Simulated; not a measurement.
# The vacancy V_Sb in Li5SbO5 (C2/m) at charge 0

Aim: the structure, spin and electronic states of V_Sb in Li5SbO5 (C2/m) with charge 0. The model is a cell of 88 host atoms with 1 Sb taken out.

Method: plane-wave PAW DFT, PBEsol, PBEsol with spin-orbit coupling, HSE06 and HSE06 with spin-orbit coupling; relaxation and single points of a defect supercell.

Report form: the programs' logs are mostly left out.

In doubt: warnings of the run leave room for a lower electronic state (step 2), so energies may not be the lowest and differences between runs may mislead.

### 1. Set-up

The cell holds 87 atoms: 40 Li, 7 Sb and 40 O. Its edges and angles: a = 10.475 Å, b = 10.475 Å, c = 11.598 Å, α = 107.4°, β = 107.4°, γ = 45.2°. It derives from Li5SbO5 (space group C2/m). Nearest the centre at fractional (0.500, 0.500, 0.500): O22 at 1.98 Å, O73 at 1.98 Å, O9 at 1.98 Å, O86 at 1.98 Å, O63 at 2.01 Å, O41 at 2.01 Å, Li3 at 2.85 Å, Li81 at 2.85 Å.

Screening for the image-charge correction: ε∞ = (3.28, 3.42, 3.24), ε0 = principal values (10.15, 11.75, 14.17), computed on the host (DFPT, PBEsol).

The cell's shortest repeat is 8.1 Å.

The total moment is held at 3 μB.

### 2. Relaxing the atoms, PBEsol

Random displacements of about 0.05 Å break the site symmetry at the start, so that the relaxation can reach a distorted minimum if there is one. Forces are taken at the zone centre alone. The moment is locked at 3 μB to get this spin state; other moments, where tried, are runs of their own.

A first try with fixed occupations did not converge (151 cycles in all, 7.6 s). This run has a Fermi–Dirac width of 0.01 eV.

File q0_M3.relax_smeared/input.yaml:

```yaml
crystal:
  lattice:
    - [4.83494164, -2.01403181, -0.00216298]
    - [4.83494164, 2.01403181, -0.00216298]
    - [-1.88044493, 0.0, 5.48562157]
  atoms:
    - { symbol: Li, position: [0.288309, 0.288309, 0.657103] }
    - { symbol: Li, position: [0.0, 0.0, 0.5] }
    - { symbol: Li, position: [0.688573, 0.688573, 0.860042] }
    - { symbol: Li, position: [0.311427, 0.311427, 0.139958] }
    - { symbol: Li, position: [0.711691, 0.711691, 0.342897] }
    - { symbol: Sb, position: [0.0, 0.0, 0.0] }
    - { symbol: O, position: [0.145051, 0.145051, 0.825816] }
    - { symbol: O, position: [0.5, 0.5, 0.0] }
    - { symbol: O, position: [0.842092, 0.842092, 0.681464] }
    - { symbol: O, position: [0.157908, 0.157908, 0.318536] }
    - { symbol: O, position: [0.854949, 0.854949, 0.174184] }
  supercell: [2, 2, 2]
  defects: [{ vacancy: 82 }]
basis:
  ecutwfc: 420
  xc_grid: 2
hamiltonian:
  xc: pbesol
  pseudopotentials: { kind: paw, paw: { folder: soft_1 }, xc_functional: pbe }
kpoints:
  mp_grid: { grid: [1, 1, 1] }
magnetization:
  spin_polarized: true
  initial_magnetization: 3
  spin_locking: { lock_magnetization: hard }
scf:
  occupations: { method: fermi_dirac, width: 0.01 }
  max_iter: 60
output:
  forces: true
  charged_corrections:
    epsilon: [3.28, 3.42, 3.24]
    static_epsilon: [[14.05, 0.0, 0.68], [0.0, 11.75, 0.0], [0.68, 0.0, 10.27]]
    defect_position: [0.5, 0.5, 0.5]
relax:
  f_tol: 0.02
  max_steps: 60
  random_displacement: { amplitude: 0.05, seed: 6888 }
checkpoint:
  write: "../q0_M3.relax_smeared.run"
  compress: false
  write_wavefunctions: true
  write_every: 100000
```

Started as:

```console
$ dft run input.yaml --threads 10 --pin off --max-ram 65945MiB --backend cuda --events-out ev --progress --plain --runs-dir out
```

Wall time 20 s (1 × NVIDIA H100 80GB HBM3 with 10 threads of AMD EPYC 7R13 (Zen 3), shared host); peak memory 1.5 GiB.

Relaxation path:

```tsv
step	energy less that of the first step (eV)	largest force component (eV/Å)
1	0.0000	2.6216
2	-1.1971	0.7670
3	-1.6827	0.3063
4	-1.7536	0.2657
5	-1.8635	0.0835
6	-1.9041	0.0695
7	-1.8971	0.1827
8	-1.9160	0.0297
9	-1.9183	0.0228
10	-1.9205	0.0151
11	-1.8985	0.1513
12	-1.9209	0.0212
13	-1.9225	0.0052
```

Relaxation steps 7, 11 were tried and not accepted.

The atoms that moved most (Å, from the sites as typed, ahead of the random displacement, the mean shift of all atoms taken out):

```tsv
atom	dx	dy	dz	length
O84	0.137	-0.001	-0.307	0.336
O19	-0.137	0.001	0.307	0.336
Li81	-0.262	0.000	-0.084	0.275
Li3	0.262	0.001	0.084	0.275
O22	-0.069	0.002	0.215	0.225
O73	0.069	-0.002	-0.214	0.225
Li16	-0.188	0.000	0.010	0.188
Li67	0.188	0.000	-0.010	0.188
```

The largest force component ends at 0.0052 eV/Å, within the tolerance of 0.02 eV/Å. The energy fell by 1.92 eV, counted from the randomly displaced start.

Neighbours of the ideal centre at the end:

```tsv
atom	distance (Å)
O63	2.062
O41	2.063
O86	2.123
O9	2.126
O73	2.142
O22	2.151
Li81	2.574
Li3	2.582
```

### 3. Single point

The energy is taken again at one point at (¼, ¼, ¼), on the same structure. This run also reports how far each state near the gap is spread, and the spin density at the nuclei.

The sampling is now one point at (¼, ¼, ¼).

File q0_M3.semi/input.yaml:

```yaml
crystal:
  checkpoint: "../q0_M3.relax_smeared.run"
  host: checkpoint
basis:
  ecutwfc: 420
  xc_grid: 2
hamiltonian:
  xc: pbesol
  pseudopotentials: { kind: paw, paw: { folder: soft_1 }, xc_functional: pbe }
kpoints:
  mp_grid: { grid: [1, 1, 1], shift: [0.25, 0.25, 0.25] }
magnetization:
  spin_polarized: true
  initial_magnetization: 3
  spin_locking: { lock_magnetization: hard }
scf:
  occupations: { method: fermi_dirac, width: 0.01 }
  max_iter: 60
output:
  forces: true
  charged_corrections:
    epsilon: [3.28, 3.42, 3.24]
    static_epsilon: [[14.05, 0.0, 0.68], [0.0, 11.75, 0.0], [0.68, 0.0, 10.27]]
    defect_position: [0.5, 0.5, 0.5]
  eigenvalues: true
  eigenstates: { localisation: true }
  populations: true
  efg: {}
  write_density: true
  write_potential: true
  volumetric_format: npy
checkpoint:
  read: "../q0_M3.relax_smeared.run"
  write: "../q0_M3.semi.run"
  compress: false
  write_wavefunctions: false
  write_every: 100000
```

It took 6.3 s on 1 × NVIDIA H100 80GB HBM3 with 10 threads; peak memory 1.6 GiB.

Under PBEsol at one point at (¼, ¼, ¼) the largest force component on this structure is 0.09 eV/Å.

From eigenstates.tsv, first k-point; energies on the run's zero. The participation number counts the atoms that a state is spread over, of 87; bands count from 0.

```tsv
spin	band	energy (eV)	occupation	participation	largest share on	share
down	225	4.304	1.00	29.5	O19	0.05
down	226	4.329	1.00	16.6	O19	0.13
down	227	4.345	1.00	10.0	O41	0.15
down	228	4.377	1.00	28.0	O53	0.07
down	229	4.439	1.00	19.6	O9	0.11
down	230	4.502	1.00	19.5	O41	0.09
down	231	4.638	0.00	13.3	O86	0.14
down	232	4.890	0.00	8.1	O22	0.21
down	233	5.045	0.00	7.2	O86	0.21
down	234	5.184	0.00	6.5	O73	0.20
down	235	8.109	0.00	43.2	Sb28	0.05
up	228	4.218	1.00	18.2	O30	0.13
up	229	4.238	1.00	17.5	O30	0.11
up	230	4.310	1.00	16.2	O19	0.10
up	231	4.342	1.00	14.3	O19	0.14
up	232	4.369	1.00	27.2	O51	0.06
up	233	4.469	1.00	17.7	O41	0.12
up	234	4.598	0.00	7.5	O41	0.23
up	235	8.076	0.00	42.0	Sb28	0.05
up	236	8.407	0.00	32.5	Sb72	0.08
up	237	8.581	0.00	32.4	Sb28	0.06
up	238	9.515	0.00	43.0	Sb17	0.08
```

Under PBEsol at one point at (¼, ¼, ¼), the highest filled state is spin down, spread over 19 of 87 atoms, and the lowest empty one, 0.10 eV above it, is spin up, spread over 8 of 87 atoms.

Löwdin populations of the atoms near the centre, and their excess over far atoms of the same element, which can also hold differences between inequivalent host sites (the log counts sites from 0):

```tsv
atom	distance from the centre (Å)	electrons	excess
O63	2.06	6.831	-0.191
O41	2.06	6.831	-0.191
O86	2.12	6.810	-0.212
O9	2.13	6.810	-0.212
O73	2.14	6.820	-0.202
O22	2.15	6.820	-0.201
Li81	2.57	2.261	0.006
Li3	2.58	2.261	0.006
```

The largest moments in the atoms' spheres: O22 0.60, O73 0.60, O86 0.59, O9 0.59, O41 -0.14, O63 -0.14 μB.

Contact couplings A = (2/3) μ0 ge μB gN μN ρs / (2S h), for each element's most abundant magnetic isotope:

```tsv
atom	isotope	distance from the centre (Å)	contact spin density (e/Å³)	A (MHz)
Sb17	121Sb	4.03	0.591	31.4
Sb72	121Sb	5.80	-0.507	-27.0
Sb39	121Sb	5.23	-0.171	-9.1
Sb61	121Sb	5.23	-0.161	-8.5
O86	17O	2.12	0.275	-8.2
O9	17O	2.13	0.275	-8.2
O73	17O	2.14	0.255	-7.6
O22	17O	2.15	0.255	-7.6
Sb50	121Sb	6.55	-0.113	-6.0
Sb28	121Sb	6.55	-0.112	-5.9
```

Spin density in the ac plane at fractional y = 0.500, through the centre, with atoms of Li and Sb and O within 0.45 Å of it.

Ten even steps from '0' (-0.01 e/Å³) to '9' (0.17 e/Å³), each cell a mean:
```
00000000000000000000000000000
00000000000000000000000000000
00000000000000000110000000000
00000000000110000100000011100
00000000001110000000000011000
00000000000000000000100000000
00000000000000000000110000000
00000000012210001430000000000
00000000123332014971000001100
00000000001993112431000011100
00000000013631001100000000000
00000000011110000000000000000
00000000000000001221000000000
00001000001111013971000000000
00011000003652115821100000000
00000000003951001233100000000
00000000100110000111000000000
00000000110000000000000000000
00000000000000000000000000000
00011100000000000111000000000
00011100000100000100000000000
00000000000000000000000000000
00000000000000000000000000000
00000000000000000000000000000
```
Columns run along a (10.5 Å), rows up along c (11.6 Å). Atoms in or near the plane, at fractional coordinates: Li at (0.01, 0.25), Sb at (0.00, 0.00), O at (0.09, 0.42), Li at (0.99, 0.75), Sb at (0.00, 0.50), O at (0.91, 0.58), Li at (0.49, 0.25), Sb at (0.50, 0.00), Li at (0.51, 0.75).

Electrostatic potential energy in the ac plane at fractional y = 0.500, through the centre, with atoms of Li and Sb and O within 0.45 Å of it. With pseudopotentials it is smooth inside the atoms' cores, unlike the true potential.

Ten even steps from '0' (-34 eV) to '9' (11 eV), each cell a mean:
```
00478999998610002678999997400
25645899998742246536999998631
88646999998777787447999987777
89889999986689998899999964689
67899999998998767899999988887
14899999999996214899999999862
36899999999985226899999999852
88877999999888788856899999987
88767999996469999868999986689
65689999984479999999999841377
00268999998899999999999854541
00168999999999999999999998510
00477899999999999999999998400
25522699999999999868999998632
88633899999899998436999998777
88889999985689998779999986789
56899999987887568999999998987
02799999999972037999999999973
35899999999863368999999999973
88876899999988889878999999988
88756899998789988768999997789
65678999984367656789999973477
00268999985563001589999986641
00168999998720000489999998510
```
Columns run along a (10.5 Å; values clipped at the 3rd and 97th percentile), rows up along c (11.6 Å). Atoms in or near the plane, at fractional coordinates: Li at (0.01, 0.25), Sb at (0.00, 0.00), O at (0.09, 0.42), Li at (0.99, 0.75), Sb at (0.00, 0.50), O at (0.91, 0.58), Li at (0.49, 0.25), Sb at (0.50, 0.00), Li at (0.51, 0.75).

Valence density in the ac plane at fractional y = 0.500, through the centre, with atoms of Li and Sb and O within 0.45 Å of it. It is the smooth field of the valence electrons, not physical close to the nuclei.

Values in units of 1e0 e/Å³, 13 rows by 16 columns, each cell a mean:
```
4.0 1.0 0.9 0.2 0.1 0.1 0.6 4.1 4.0 1.1 1.2 0.3 0.1 0.1 0.6 4.1
0.3 1.1 1.0 0.2 0.1 0.6 0.9 0.4 0.3 1.2 1.1 0.2 0.1 0.8 1.1 0.4
1.1 0.2 0.1 0.1 0.2 0.5 0.4 0.2 1.2 0.3 0.1 0.1 0.2 0.6 0.5 0.6
2.1 0.2 0.4 0.2 0.1 0.1 0.1 1.0 3.4 0.4 0.6 0.3 0.1 0.1 0.1 2.3
0.2 0.8 1.0 0.2 0.1 0.7 1.4 0.4 0.1 0.6 1.1 0.3 0.1 0.6 1.1 0.4
2.5 0.8 0.2 0.1 0.2 0.8 0.8 0.1 0.0 0.1 0.1 0.1 0.3 1.8 2.0 1.3
8.7 1.2 0.6 0.2 0.1 0.1 0.1 0.0 0.0 0.1 0.1 0.1 0.1 0.3 0.6 6.5
0.8 1.7 2.5 0.5 0.1 0.2 0.2 0.1 0.1 0.9 1.3 0.3 0.1 0.2 0.6 1.1
0.2 0.5 0.4 0.1 0.2 1.1 0.9 0.2 0.3 0.8 0.6 0.1 0.2 0.8 1.0 0.3
4.0 0.2 0.1 0.1 0.2 0.4 0.3 3.0 2.4 0.1 0.1 0.1 0.1 0.2 0.2 1.2
0.4 0.6 1.0 0.3 0.1 0.1 0.3 0.4 0.2 0.4 0.8 0.3 0.1 0.1 0.3 0.3
0.5 0.8 0.7 0.2 0.2 1.0 1.7 0.5 0.5 0.7 0.6 0.2 0.1 0.8 1.6 0.6
7.6 1.3 0.2 0.1 0.2 0.6 0.9 4.3 7.5 1.2 0.2 0.1 0.1 0.5 0.8 4.2
```
Columns run along a (10.5 Å), rows up along c (11.6 Å). Atoms in or near the plane, at fractional coordinates: Li at (0.01, 0.25), Sb at (0.00, 0.00), O at (0.09, 0.42), Li at (0.99, 0.75), Sb at (0.00, 0.50), O at (0.91, 0.58), Li at (0.49, 0.25), Sb at (0.50, 0.00), Li at (0.51, 0.75).

(Continued in part 2 of 2.)

[Logs are printed without paths, hosts, clocks, repeated set-up lines and the standing remarks that a program may print on its own settings, such as how far it seeks lower states.]

[Hosts, paths, dates, database ids (printed as entryN), source tags and the programs' standing remarks are cut or masked in the printed files.]

[A defect's name tells the site on which it was built; relaxed atoms can leave that site.]

[For some hosts the program warned that the k-mesh of the response run may be too coarse for force constants and the static dielectric constant; such warnings are not shown here.]
